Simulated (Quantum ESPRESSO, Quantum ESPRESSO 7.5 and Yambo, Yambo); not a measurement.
## FeS2 (Marcasite): G0W0 on several meshes in Yambo

How does the mesh move the gap of FeS2 (Marcasite)?

Program: Quantum ESPRESSO 7.5 and Yambo 5.3.0. Level of theory: PBE and many-body steps on it, plane waves. Results are calculated unless marked as measured.

Most raw output is cut from this account.

The database entry behind the starting cell differs from later determinations by our own check (an axis about 0.6 % short against later determinations), so it need not match the best structure at ambient conditions.

### Step 1. The structure

The structure is orthorhombic, space group Pnnm (No. 58). Conventional cell: a = 4.440 Å, b = 5.390 Å, c = 3.370 Å, α = 90.00°, β = 90.00°, γ = 90.00°. Fe has 6 S at 2.21 to 2.24 Å nearest. Nearest to S lie 3 Fe at 2.21 to 2.24 Å and 1 S at 2.25 Å. Farther neighbours and most contacts between anions are not listed.

The cell and positions come from the Crystallography Open Database and are kept as given unless a step says otherwise.

### Step 2. Empty states on the mesh, 4×2×4 mesh, 545 bands

This step: Quantum ESPRESSO 7.5; DFT, PBE, plane waves, norm-conserving pseudopotentials.

The sums over transitions need many empty states on a uniform mesh; this step solves for them.

Input file pw.in:

```
&control
  calculation = 'nscf'
  prefix = 'x'
  outdir = 'o'
  pseudo_dir = 'pseudo'
/
&system
  ibrav = 0
  nat = 6
  ntyp = 2
  ecutwfc = 82.0
  nbnd = 545
  force_symmorphic = .true.
/
&electrons
  conv_thr = 1e-9
  electron_maxstep = 80
  diago_full_acc = .true.
  diago_thr_init = 5e-6
/
ATOMIC_SPECIES
  Fe 55.845 Fe.upf
  S 32.06 S.upf
CELL_PARAMETERS angstrom
  4.4400000000 0.0000000000 0.0000000000
  0.0000000000 5.3900000000 0.0000000000
  0.0000000000 0.0000000000 3.3700000000
ATOMIC_POSITIONS crystal
  Fe 0.0000000000 0.0000000000 0.0000000000
  Fe 0.5000000000 0.5000000000 0.5000000000
  S 0.2030000000 0.3750000000 0.0000000000
  S 0.2970000000 0.8750000000 0.5000000000
  S 0.7970000000 0.6250000000 0.0000000000
  S 0.7030000000 0.1250000000 0.5000000000
K_POINTS automatic
  4 2 4 0 0 0
```

Launch:

```console
$ OMP_NUM_THREADS=1 mpirun -n 16 pw.x -nk 4 -in pw.in > pw.out
```

The job ended after 4.3 min (16 MPI ranks of Arm Neoverse V1, shared host; peak memory 2.8 GiB; 64 min of CPU time).

Numbers from this step:

- gap: 0.8286 eV
- k of the valence top: 0.25, 0, 0.25
- k of the conduction bottom: 0, -0.5, -0.5
- least direct gap: 1.171 eV
- k points computed: 18
- lowest point of the top converged band, above the valence top: 181.5398 eV

On this mesh the gap is 0.829 eV.

The density comes from a self-consistent run that is not shown.

### Step 3. Conversion and set-up

This step: Yambo 5.3.0; conversion and set-up on PBE, plane waves, norm-conserving pseudopotentials.

The states are converted to the many-body program's format and the q mesh is built.

Launch:

```console
$ (cd o/x.save; p2y > p2y.log; mv SAVE ../..); yambo > setup.log
```

### Step 4. 4×2×4

Now the one-shot GW correction: screening in the RPA, then the self-energy of the levels asked for.

This step: G0W0 on PBE, plane waves, norm-conserving pseudopotentials.

Input file gw2.in:

```
HF_and_locXC
gw0
dyson
ppa
em1d
rim_cut
RandQpts= 1000000
RandGvec= 1 RL
EXXRLvcs= 82 Ry
VXCRLvcs= 328 Ry
Chimod= "HARTREE"
% BndsRnXp
 1 | 239 |
%
NGsBlkXp= 10.5 Ry
% LongDrXp
 1 | 1 | 1 |
%
% GbndRnge
 1 | 239 |
%
DysSolver= "n"
ExtendOut
PPAPntXp= 27.21138 eV
% QPkrange
 8 | 8 | 27 | 30 |
 6 | 6 | 27 | 30 |
 1 | 1 | 27 | 30 |
%
```

Launch:

```console
$ OMP_NUM_THREADS=1 mpirun -n 16 yambo -F gw2.in -J gw2 -C gw2 > gw2.log
```

This step gave:

| Quantity | Value |
| --- | --- |
| G0W0 gap on the points computed | 0.3981 eV |
| starting gap on the mesh | 0.8286 eV |
| k of the valence top | 0.25, 0, 0.25 |
| k of the conduction bottom | 0, 0, 0 |
| least direct G0W0 gap on the computed points | 0.8147 eV |
| Z at the valence top | 0.7238 |
| Z at the conduction bottom | 0.7852 |

The gap on the mesh goes from 0.83 eV to 0.40 eV, a correction of −0.43 eV.

### Step 5. Empty states on the mesh, 2×2×4 mesh, 239 bands

This step: Quantum ESPRESSO 7.5; DFT, PBE, plane waves, norm-conserving pseudopotentials.

pw.in, as its differences from that of step 2:

```diff
@@ -11,3 +11,3 @@
   ecutwfc = 82.0
-  nbnd = 545
+  nbnd = 239
   force_symmorphic = .true.
@@ -35,2 +35,2 @@
 K_POINTS automatic
-  4 2 4 0 0 0
+  2 2 4 0 0 0
```

Launch:

```console
$ OMP_NUM_THREADS=1 mpirun -n 16 pw.x -nk 4 -in pw.in > pw.out
```

It took 25 s on 16 MPI ranks; peak memory 1.4 GiB; 6.4 min of CPU time.

This step gave:

```
gap                                                           : 0.8378 eV
k of the valence top                                          : 0, -0.5, 0.25
k of the conduction bottom                                    : 0, -0.5, -0.5
least direct gap                                              : 1.171 eV
k points computed                                             : 12
lowest point of the top converged band, above the valence top : 94.0127 eV
```

On this mesh the gap is 0.838 eV.

### Step 6. Conversion and set-up

This step: Yambo 5.3.0; conversion and set-up on PBE, plane waves, norm-conserving pseudopotentials.

Launch:

```console
$ (cd o/x.save; p2y > p2y.log; mv SAVE ../..); yambo > setup.log
```

### Step 7. 2×2×4

This step: G0W0 on PBE, plane waves, norm-conserving pseudopotentials.

gw10.in, as its differences from gw2.in of step 4:

```diff
@@ -25,3 +25,3 @@
 % QPkrange
- 8 | 8 | 27 | 30 |
+ 5 | 5 | 27 | 30 |
  6 | 6 | 27 | 30 |
```

Launch:

```console
$ OMP_NUM_THREADS=1 mpirun -n 16 yambo -F gw10.in -J gw10 -C gw10 > gw10.log
```

Numbers from this step:

* G0W0 gap on the points computed: 0.4198 eV
* starting gap on the mesh: 0.8378 eV
* k of the valence top: 0, -0.5, 0.25
* k of the conduction bottom: 0, 0, 0
* least direct G0W0 gap on the computed points: 0.8182 eV
* Z at the valence top: 0.7245
* Z at the conduction bottom: 0.7855

Against G0W0 in Yambo (4×2×4 mesh, 239 bands, screening to 142.9 eV, Godby-Needs plasmon pole), the gap moves by +0.022 eV.

### Step 8. Empty states on the mesh, 4×4×6 mesh, 239 bands

This step: Quantum ESPRESSO 7.5; DFT, PBE, plane waves, norm-conserving pseudopotentials.

pw.in, as its differences from that of step 5:

```diff
@@ -35,2 +35,2 @@
 K_POINTS automatic
-  2 2 4 0 0 0
+  4 4 6 0 0 0
```

Launch:

```console
$ OMP_NUM_THREADS=1 mpirun -n 16 pw.x -nk 4 -in pw.in > pw.out
```

Wall time 2.7 min (16 MPI ranks); peak memory 1.4 GiB.

Numbers from this step:

```yaml
gap: 0.8523 eV
k_of_the_valence_top: 0.25, 0, 0.1667
k_of_the_conduction_bottom: 0, -0.5, -0.5
least_direct_gap: 1.128 eV
k_points_computed: 40
lowest_point_of_the_top_converged_band_above_the_valence_top: 94.0272 eV
```

On this mesh the gap is 0.852 eV.

### Step 9. Conversion and set-up

This step: Yambo 5.3.0; conversion and set-up on PBE, plane waves, norm-conserving pseudopotentials.

Launch:

```console
$ (cd o/x.save; p2y > p2y.log; mv SAVE ../..); yambo > setup.log
```

### Step 10. 4×4×6

This step: G0W0 on PBE, plane waves, norm-conserving pseudopotentials.

gw11.in, as its differences from gw10.in of step 7:

```diff
@@ -25,4 +25,5 @@
 % QPkrange
- 5 | 5 | 27 | 30 |
- 6 | 6 | 27 | 30 |
+ 14 | 14 | 27 | 30 |
+ 12 | 12 | 27 | 30 |
+ 11 | 11 | 27 | 30 |
  1 | 1 | 27 | 30 |
```

Launch:

```console
$ OMP_NUM_THREADS=1 mpirun -n 16 yambo -F gw11.in -J gw11 -C gw11 > gw11.log
```

Numbers from this step:

* G0W0 gap on the mesh: 0.4536 eV
* starting gap on the mesh: 0.8523 eV
* k of the valence top: 0, -0.5, 0.3333
* k of the conduction bottom: 0, 0, 0
* least direct G0W0 gap on the computed points: 0.8062 eV

Against G0W0 in Yambo (4×2×4 mesh, 239 bands, screening to 142.9 eV, Godby-Needs plasmon pole), the gap moves by +0.055 eV.

### Step 11. The runs together

```tsv
run	mesh	bands	screening cutoff (eV)	DFT gap (eV)	gap on the mesh (eV)	direct (eV)
4×2×4	4×2×4	239	142.9	0.829	0.398	0.815
2×2×4	2×2×4	239	142.9	0.838	0.420	0.818
4×4×6	4×4×6	239	142.9	0.852	0.454	0.806
```

### Step 12. Summary of results

* 4×2×4: 0.398 eV
* 2×2×4: 0.420 eV
* 4×4×6: 0.454 eV
* known limits: not at the basis limit; no spin polarisation; d states lean on the start; coarse k mesh

**Reading.** 2×2×4: +0.022 eV against 4×2×4, +0.009 eV of it in the start. 4×4×6: +0.055 eV against 4×2×4, +0.024 eV of it in the start. Bands and cutoff are finite, so the gap is not at the basis limit. The miss can reach some tenths of an eV and take either sign; the mesh is an error of its own. The 4×2×4 mesh is coarse for this cell, which bears on the long-range parts of exchange and screening. The runs have no spin polarisation. For a closed low-spin shell that is the natural state; where a d or f shell is open it is a constraint, and the gap is then not the crystal's own. With d states at the gap, one-shot GW leans hard on its start.

[Paths, hosts, dates, memory and timing lines, banners, echoed tables and standing remarks are left out of the program output.]

[Logs are printed without paths, hosts, clocks, repeated set-up lines and the standing remarks that a program may print on its own settings, such as how far it seeks lower states.]

[Runs of the session that timed out or met a known fault of the program may be left out.]

[Hosts, paths, dates, database ids (printed as entryN), source tags and the programs' standing remarks are cut or masked in the printed files.]
